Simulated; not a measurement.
# H_O (+1) in a 54-atom cell of SrO (Fm-3m), part 2 of 2

Aim: the structure, spin and electronic states of H_O in SrO (Fm-3m) with charge +1. The model is a cell of 54 host atoms with 1 O taken out and 1 H put in.

Plane-wave PAW DFT, r2SCAN; relaxation and single points of a defect supercell at fixed charge in a uniform background.

So far: The starting structure; Relaxation, r2SCAN.

## Step 3: Single point

Level of this step: plane-wave PAW DFT, r2SCAN; single point of a charged defect supercell on the structure relaxed with r2SCAN; PAW set soft_1.

Defect states can disperse in a cell of this size, so the energy is taken again at a 2×2×2 shifted mesh, on the relaxed structure. This run also reports how far each state near the gap is spread.

The sampling is now a 2×2×2 shifted mesh.

qp1.point/input.yaml

```yaml
crystal:
  checkpoint: "../qp1.relax.run"
  host: checkpoint
total_charge: 1
basis:
  ecutwfc: 500
  xc_grid: 2
hamiltonian:
  xc: r2scan
  pseudopotentials: { kind: paw, paw: { folder: soft_1 } }
kpoints:
  mp_grid: { grid: [2, 2, 2], shift: [0.5, 0.5, 0.5] }
scf:
  occupations: { method: fermi_dirac, width: 0.01 }
  max_iter: 60
output:
  forces: true
  eigenvalues: true
  charged_corrections:
    epsilon: 3.86
    static_epsilon: 21.43
    defect_position: [0.666667, 0.666667, 0.333333]
  eigenstates: { localisation: true }
  populations: true
  band_densities: [{ bands: [v1, v1] }, { bands: [c1, c1] }]
  write_density: true
  write_potential: true
  volumetric_format: npy
checkpoint:
  read: "../qp1.relax.run"
  write: "../qp1.point.run"
  compress: false
  write_wavefunctions: false
  write_every: 100000
```

Run with:

```console
$ dft run input.yaml --threads 4 --pin off --max-ram 15073MiB --backend cpu --events-out ev --progress --plain --runs-dir out
```

Numbers of over 12 decimals in the logs are rounded to 6 here.

Output:

```text
[...]
crystal.checkpoint: the structure is that of <dir>, a `relax` run, at its step 5: its result, under r2scan at a charge of 1 e; 54 atoms read, 0 with a starting moment; crystal.structure_sha256 for this input is
[...]
Crystal: 54 atoms, lattice volume = 927.516 Å³
Basis set: ecut = 500 eV, 23505 PW (Γ), exchange–correlation on 160×160×160 points (8 copies of the dense FFT grid, shifted against one another)
Bands: 267, of which v1, the nominal top of the filled ones, is band 213 counted from 1 (212 counted from 0)
Symmetry: 1 space group operations
[...]
k-points: 4 of 8 (time reversal used)
[...]
Stability of the state it starts from, as read at its close in the unpolarized treatment: not read negative (Ritz values of 1 − χ₀K, real part plus size of imaginary part, from 1.0 to 1.5, by its mixing steps under no symmetry)
[...]
SCF iter   1: F=—  HF=-110886.331648 eV  |F-HF|=—  |Δ(HF+E_count)|=         —  Δρ=4.87e-4  dr2=2.33e-3  dr2_τ=1.21e-4  ethr=2.73e-7  ⟨swp⟩=11.8  Hψ=11914  notcnv=0  defer=14
eigensolver tolerance schedule calibrated: the retry pair's looser diagonalisation under-reported the residual by θ = 0.50 (0.12/decade); [...]
[...]
SCF iter   2: F=—  HF=-110886.331161 eV  |F-HF|=—  |Δ(HF+E_count)|=   4.87e-4  Δρ=2.42e-4  dr2=2.68e-4  dr2_τ=9.32e-5  ethr=2.73e-7  ⟨swp⟩=2.0  Hψ=1966  notcnv=0  defer=15
[...]
SCF iter   6: F=-110886.332871 eV  HF=-110886.332871 eV  |F-HF|=5.01e-8  |Δ(HF+E_count)|=   3.22e-8  Δρ=3.03e-6  dr2=6.92e-8  dr2_τ=9.63e-9  ethr=1.54e-11  ⟨swp⟩=23.2  Hψ=10398  notcnv=0
SCF 1 converged in 6 iterations: F = -110886.332871 eV  dr2 = 6.92e-8
[...]
SCF converged after 6 iterations
Free energy (F): -110886.332871 eV
[...]
Internal energy: -110886.332871 eV  (E = F + TS)
E sigma→0 (E₀):  -110886.332871 eV
Fermi energy:    9.454616 eV
[...]
--- Forces (eV/Å), atoms counted from 1 ---
  atom   1  Sr     0.00351339     0.00225093    -0.00116133
  atom   2  O      0.00503292     0.00406416     0.01103891
  [... 7 atoms left out ...]
  atom  10  O     -0.00121783     0.00043768    -0.00056292
  [... 5 atoms left out ...]
  atom  16  O      0.00057742     0.00169623     0.00135113
  [... 10 atoms left out ...]
  atom  27  Sr     0.00733659     0.00134493     0.01492181
  [... 3 atoms left out ...]
  atom  31  Sr     0.01018497     0.01385313     0.00074957
  [... 1 atom left out ...]
  atom  33  Sr    -0.01410656    -0.00820651    -0.00764839
  [... 9 atoms left out ...]
  atom  43  Sr     0.01441331     0.01013839     0.00471548
  [... 1 atom left out ...]
  atom  45  Sr    -0.00815818    -0.01486280    -0.00282901
  [... 3 atoms left out ...]
  atom  49  Sr    -0.00621452     0.00047621    -0.01363455
  [... 2 atoms left out ...]
  atom  52  H      0.00209297    -0.00045633     0.00090424
  [... 1 atom left out ...]
  atom  54  O      0.00088107     0.00082310     0.00031854
  max |Σ_I F_I| component: 9.18e-4 eV/Å
--- Charged-cell corrections in eV (Makov–Payne, q = +1.000 e, ε = 3.860 of the electrons, 21.430 with the ions) ---
[...]
E_corr1          = +0.552417  (monopole, q²α_M/2εL)
  F Makov-Payne    = n/a  (the rows are of the electrons' constant alone; dft place-levels tells what screens the charge)
[...]
--- Band table (eV) ---
[...]
[... further k-points left out ...]
--- Löwdin populations: 54 sites ---
  site symbol       q [e]
     0     Sr      8.3310
     1      O      7.3722
  [... 7 atoms left out ...]
     9      O      7.3726
  [... 5 atoms left out ...]
    15      O      7.3727
  [... 10 atoms left out ...]
    26     Sr      8.3399
  [... 3 atoms left out ...]
    30     Sr      8.3399
  [... 1 atom left out ...]
    32     Sr      8.3399
  [... 9 atoms left out ...]
    42     Sr      8.3399
  [... 1 atom left out ...]
    44     Sr      8.3399
  [... 3 atoms left out ...]
    48     Sr      8.3399
  [... 2 atoms left out ...]
    51      H      1.6615
  [... 1 atom left out ...]
    53      O      7.3727
  spilling = 0.017970 (of n_electrons = 426.000000)
--- Band densities, each state counted as filled ---
  window                                       electrons  max residual (eV)  cut levels
  bands: [v1, v1]                               2.000000             3.3e-9           1
  bands: [c1, c1]                               2.000000             2.8e-4           1
```

The job ended after 2 min (4 threads of Arm Neoverse V2, shared host; peak memory 5.5 GiB; 7.8 min of CPU time).

Reading the cycles: dr2 is the Hartree energy of the density residual (eV), the measure of convergence; HF is the Harris–Foulkes estimate of the energy, which meets the free energy F at convergence.

Under r2SCAN at a 2×2×2 shifted mesh the largest force component on this structure is 0.01 eV/Å.

From eigenstates.tsv, first k-point; energies on the run's zero. The participation number counts the atoms that a state is spread over, of 54; bands count from 0.

| spin | band | energy (eV) | occupation | participation | largest share on | share |
| --- | --- | --- | --- | --- | --- | --- |
| both | 207 | 7.322 | 2.00 | 21.5 | O26 | 0.07 |
| both | 208 | 7.334 | 2.00 | 19.1 | O6 | 0.09 |
| both | 209 | 7.334 | 2.00 | 19.1 | O6 | 0.09 |
| both | 210 | 7.340 | 2.00 | 18.6 | O42 | 0.08 |
| both | 211 | 7.414 | 2.00 | 20.8 | O28 | 0.07 |
| both | 212 | 7.414 | 2.00 | 20.8 | O18 | 0.07 |
| both | 213 | 11.744 | 0.00 | 48.1 | Sr5 | 0.03 |
| both | 214 | 11.745 | 0.00 | 49.1 | Sr35 | 0.03 |
| both | 215 | 11.745 | 0.00 | 49.2 | Sr21 | 0.03 |
| both | 216 | 12.217 | 0.00 | 48.7 | Sr47 | 0.03 |
| both | 217 | 12.217 | 0.00 | 48.7 | Sr13 | 0.03 |

Under r2SCAN at the first k-point of a 2×2×2 shifted mesh, the highest filled state is spread over 21 of 54 atoms, and the lowest empty one, 4.33 eV above it, is spread over 48 of 54 atoms.

Löwdin populations of the atoms near the centre, and their excess over far atoms of the same element, which can also hold differences between inequivalent host sites (the log counts sites from 0):

| atom | distance from the centre (Å) | electrons | excess |
| --- | --- | --- | --- |
| H52 | 0.01 | 1.661 | - |
| Sr45 | 2.68 | 8.340 | 0.009 |
| Sr49 | 2.68 | 8.340 | 0.009 |
| Sr33 | 2.68 | 8.340 | 0.009 |
| Sr43 | 2.69 | 8.340 | 0.009 |
| Sr27 | 2.69 | 8.340 | 0.009 |
| Sr31 | 2.69 | 8.340 | 0.009 |
| O16 | 3.61 | 7.373 | 0.000 |

Smooth density of the highest filled band in the ac plane at fractional y = 0.667, through the centre, with atoms of O and H within 0.45 Å of it.

Ten steps, logarithmic in the rise over the least value, from '_' (0.00 Å⁻³) to '@' (0.11 Å⁻³), each cell a mean:
```
##**==::______..::==%%@@##==::________..++%%##==::______..--++
--==--::__________..==####++--..________::++**==::..______..::
........____________..--==--::..__________..----::..__________
______________________........________________..______________
________________..________________......____________..::::::..
::__________....::::::..________..::--==::..________..--==++==
++::________..::==++++--..______..--++##**--________..--++%%%%
@@**==..______..==##%%##==..______..==##%%##--..______::==##@@
@@@@**--..______::++####++::..______..::**%%##==::______..--**
**##**==::..______::--====::..__________::++**==::..________::
::--==--::..________..........____________::----::..__________
__........____________________________________..______________
____________........__________________________________......__
..__________..--==--::______________________________..::--==--
--__________..--**##**::______________________________::++####
##++::..______::==%%%%**--..__________________________..--**%%
%%%%++::..______..--##%%##--..____________________________::==
==**++--..__________--++**==::..____________________________..
..::--::..____________::--::..________________________________
____..____________________..__________________________________
____________..::::....____________......________________....__
..________..::==++++--..________..::====--..__________..::::::
++--..____..::==##%%##--..______..::++####--__________..--++**
%%++--..____..--**@@@@##==::______..==##%%##==..______..::++%%
```
Columns run along a (10.9 Å), rows up along c (10.9 Å). Atoms in or near the plane, at fractional coordinates: O at (0.00, 0.00), O at (0.00, 0.33), O at (0.00, 0.67), O at (0.33, 0.00), O at (0.34, 0.33), O at (0.34, 0.66), O at (0.67, 0.00), H at (0.67, 0.33), O at (0.67, 0.66).

Smooth density of the lowest empty band in the ac plane at fractional y = 0.667, through the centre, with atoms of O and H within 0.45 Å of it.

Ten steps, logarithmic in the rise over the least value, from '_' (0.14 × 1e-3 Å⁻³) to '@' (4.03 × 1e-3 Å⁻³), each cell a mean:
```
##**++**##%%%%##****##**++++##%%%%%%****##**++++**%%%%%%##++**
++++****%%@@@@%%##**++++==++##%%@@@@%%####**++++**%%@@@@%%##**
##**####%%@@@@@@@@%%##******##%%@@@@@@@@%%%%######%%@@@@@@%%##
%%%%%%%%%%@@@@@@@@%%%%%%%%%%%%%%@@@@@@@@@@@@@@@@%%%%%%@@@@@@%%
%%%%@@@@@@@@%%%%%%##%%%%@@@@@@%%%%%%%%%%%%@@@@@@@@@@%%%%######
**##%%@@@@@@%%##******##%%@@@@@@%%******##%%%%@@@@@@%%##**++++
****##%%@@%%##**++++**++**%%%%%%%%**====****##%%@@@@%%##++==++
%%**++##%%%%##**++##%%##++**##%%##**++**####++**##%%%%##++++##
##++++**##%%%%##****####++++##%%%%##****##**++++**%%%%%%##**##
++====**##%%@@%%##**++++==++##%%@@@@%%**++==--++**%%@@@@%%##**
##****####%%@@@@@@%%##******##%%@@@@@@%%%%##****##%%@@@@@@%%##
%%%%%%%%%%%%@@@@@@%%%%%%%%%%%%%%%%@@@@@@@@%%%%%%%%%%%%@@@@%%%%
%%%%@@@@@@%%%%########%%%%@@@@%%%%##%%%%%%@@@@@@@@@@%%########
**%%@@@@@@@@%%**++++**##%%@@@@@@%%******##%%@@@@@@@@%%##**++**
****%%@@@@@@%%**====**++**%%@@@@%%##++--==**%%%%@@@@%%##==--++
##****%%@@@@%%##****####++**%%@@%%%%**==__--**##%%@@@@##++==##
##++++##%%@@@@%%##**##**--++##@@@@@@%%**==..--**##%%@@%%##++##
++==++**%%@@@@@@%%**++++==++##%%@@@@@@%%##**==++##%%@@@@%%##++
******##%%@@@@@@@@%%##******##%%@@@@@@@@%%%%######%%@@@@@@%%##
%%%%%%%%%%%%@@@@@@%%%%%%%%%%%%%%%%@@@@@@@@@@%%%%%%%%%%%%@@%%%%
##%%@@@@@@%%%%######%%%%@@@@@@%%%%####%%%%%%@@@@@@%%%%########
**##%%@@@@%%##**++++**##%%@@@@@@%%**++++**##%%@@@@@@%%**++++++
****##%%@@%%##++==++******%%%%%%%%**==--++++**##%%%%%%**====**
%%**++##%%%%##**++##%%##++**%%%%%%**++**##%%**++##%%%%##++**%%
```
Columns run along a (10.9 Å), rows up along c (10.9 Å). Atoms in or near the plane, at fractional coordinates: O at (0.00, 0.00), O at (0.00, 0.33), O at (0.00, 0.67), O at (0.33, 0.00), O at (0.34, 0.33), O at (0.34, 0.66), O at (0.67, 0.00), H at (0.67, 0.33), O at (0.67, 0.66).

Electrostatic potential energy in the ac plane at fractional y = 0.667, through the centre, with atoms of O and H within 0.45 Å of it. With pseudopotentials it is smooth inside the atoms' cores, unlike the true potential.

Ten even steps from '_' (-27 eV) to '@' (12 eV), each cell a mean:
```
__..##@@@@@@@@@@@@==____==@@@@@@@@@@@@##::__::%%@@@@@@@@@@%%--
##**@@@@@@@@@@@@@@@@##**##@@@@@@@@@@@@@@@@####@@@@@@@@@@@@@@@@
@@@@@@@@@@@@@@@@@@@@@@@@@@@@@@@@@@@@@@@@@@@@@@@@@@@@@@@@@@@@@@
@@@@@@@@@@@@@@@@@@@@@@@@@@@@@@@@@@@@@@@@@@@@@@@@@@@@@@@@@@@@@@
@@@@@@@@@@@@@@@@@@@@@@@@@@@@@@@@@@@@@@@@@@@@@@@@@@@@@@@@@@@@@@
@@@@@@@@@@@@@@@@@@@@@@@@@@@@@@@@@@@@@@@@@@@@@@@@@@@@@@@@@@@@@@
++@@@@@@@@@@@@@@##--==%%@@@@@@@@@@@@%%==--##@@@@@@@@@@@@@@++::
__--%%@@@@@@@@@@##____..##@@@@@@@@@@%%..____++@@@@@@@@@@@@==__
__..**@@@@@@@@@@@@==____--@@@@@@@@@@@@**..__::%%@@@@@@@@@@%%--
##**%%@@@@@@@@@@@@@@##++##@@@@@@@@@@@@@@%%****@@@@@@@@@@@@@@@@
@@@@@@@@@@@@@@@@@@@@@@@@@@@@@@@@@@@@@@@@@@@@@@@@@@@@@@@@@@@@@@
@@@@@@@@@@@@@@@@@@@@@@@@@@@@@@@@@@@@@@@@@@@@@@@@@@@@@@@@@@@@@@
@@@@@@@@@@@@@@@@@@@@@@@@@@@@@@@@@@@@@@@@@@@@@@@@@@@@@@@@@@@@@@
@@@@@@@@@@@@@@@@@@@@@@@@@@@@@@@@@@@@@@@@@@@@@@@@@@@@@@@@@@@@@@
++@@@@@@@@@@@@@@##::--##@@@@@@@@@@@@@@%%%%@@@@@@@@@@@@@@@@==::
__--@@@@@@@@@@@@##____..**@@@@@@@@@@@@##::==@@@@@@@@@@@@@@--__
__..##@@@@@@@@@@@@++____--@@@@@@@@@@@@@@**==%%@@@@@@@@@@@@%%::
##**@@@@@@@@@@@@@@@@%%**##@@@@@@@@@@@@@@@@@@@@@@@@@@@@@@@@@@@@
@@@@@@@@@@@@@@@@@@@@@@@@@@@@@@@@@@@@@@@@@@@@@@@@@@@@@@@@@@@@@@
@@@@@@@@@@@@@@@@@@@@@@@@@@@@@@@@@@@@@@@@@@@@@@@@@@@@@@@@@@@@@@
@@@@@@@@@@@@@@@@@@@@@@@@@@@@@@@@@@@@@@@@@@@@@@@@@@@@@@@@@@@@@@
@@@@@@@@@@@@@@@@@@@@@@@@@@@@@@@@@@@@@@@@@@@@@@@@@@@@@@@@@@@@@@
++@@@@@@@@@@@@@@**::==##@@@@@@@@@@@@%%--::**@@@@@@@@@@@@@@==::
__--@@@@@@@@@@@@**____..##@@@@@@@@@@%%..____++@@@@@@@@@@@@--__
```
Columns run along a (10.9 Å; values clipped at the 3rd and 97th percentile), rows up along c (10.9 Å). Atoms in or near the plane, at fractional coordinates: O at (0.00, 0.00), O at (0.00, 0.33), O at (0.00, 0.67), O at (0.33, 0.00), O at (0.34, 0.33), O at (0.34, 0.66), O at (0.67, 0.00), H at (0.67, 0.33), O at (0.67, 0.66).

From the caveats of place-levels on the r2SCAN run of this state at a 2×2×2 shifted mesh, each cut to its opening words:

- charge +1: how wide its charge is, is not read beside other atoms or cores, and a band state would take no correction
- charge +1: its alignment with the host at atomic sites is doubtful: the cell is too small to show whether the defect's potential has decayed: take a larger one

## Step 4: Outcome

| Item | Value |
| --- | --- |
| charge | +1 |
| total moment | none, the run has no spin polarisation |
| energy gained in the first finished relaxation of this state as set up | 0.87 eV, from the randomly displaced start |
| largest displacement from the ideal sites | 0.10 Å |
| neighbours of H52 | Sr 2.68, Sr 2.68, Sr 2.68, Sr 2.68, Sr 2.68, Sr 2.69 Å |
| move of H52 off its site | 0.00 Å |
| highest filled state at the first k-point | spread over 21 of 54 atoms |
| lowest empty state at the first k-point | 4.33 eV above it, spread over 48 of 54 atoms |

At charge +1 the cell relaxes by 0.87 eV from its start (a figure that depends in part on that start) in its first finished relaxation; after the last one (r2SCAN) atoms stand up to 0.10 Å from the ideal sites; at the first k-point the highest filled state is spread over 21 of 54 atoms and the lowest empty one lies 4.33 eV above it. place-levels (r2SCAN) holds charge +1 at 0 μB, and puts (+2/+1) at 0.00 eV (with band filling) and (+1/0) at 3.83 eV (with band filling) above the valence top, with a gap of 3.80 eV. The energy fell by 0.871 eV from the randomly displaced start; against the sites as typed, Sr43 ends farthest off, by 0.10 Å, once the mean shift is taken out. Against a neutral run at the same places, place-levels reads the difference in charge as wide (4.32 Å where it is widest against the cell, wide from 1.55 Å); the carrier so read can be that of either run. Keep in mind: r2SCAN makes the gap too small and tends to spread out bound carriers.

[Logs are printed without paths, hosts, clocks, repeated set-up lines and the standing remarks that a program may print on its own settings, such as how far it seeks lower states.]

[Hosts, paths, dates, database ids (printed as entryN), source tags and the programs' standing remarks are cut or masked in the printed files.]

[A defect's name tells the site on which it was built; relaxed atoms can leave that site.]

[For some hosts the program warned that the k-mesh of the response run may be too coarse for force constants and the static dielectric constant; such warnings are not shown here.]
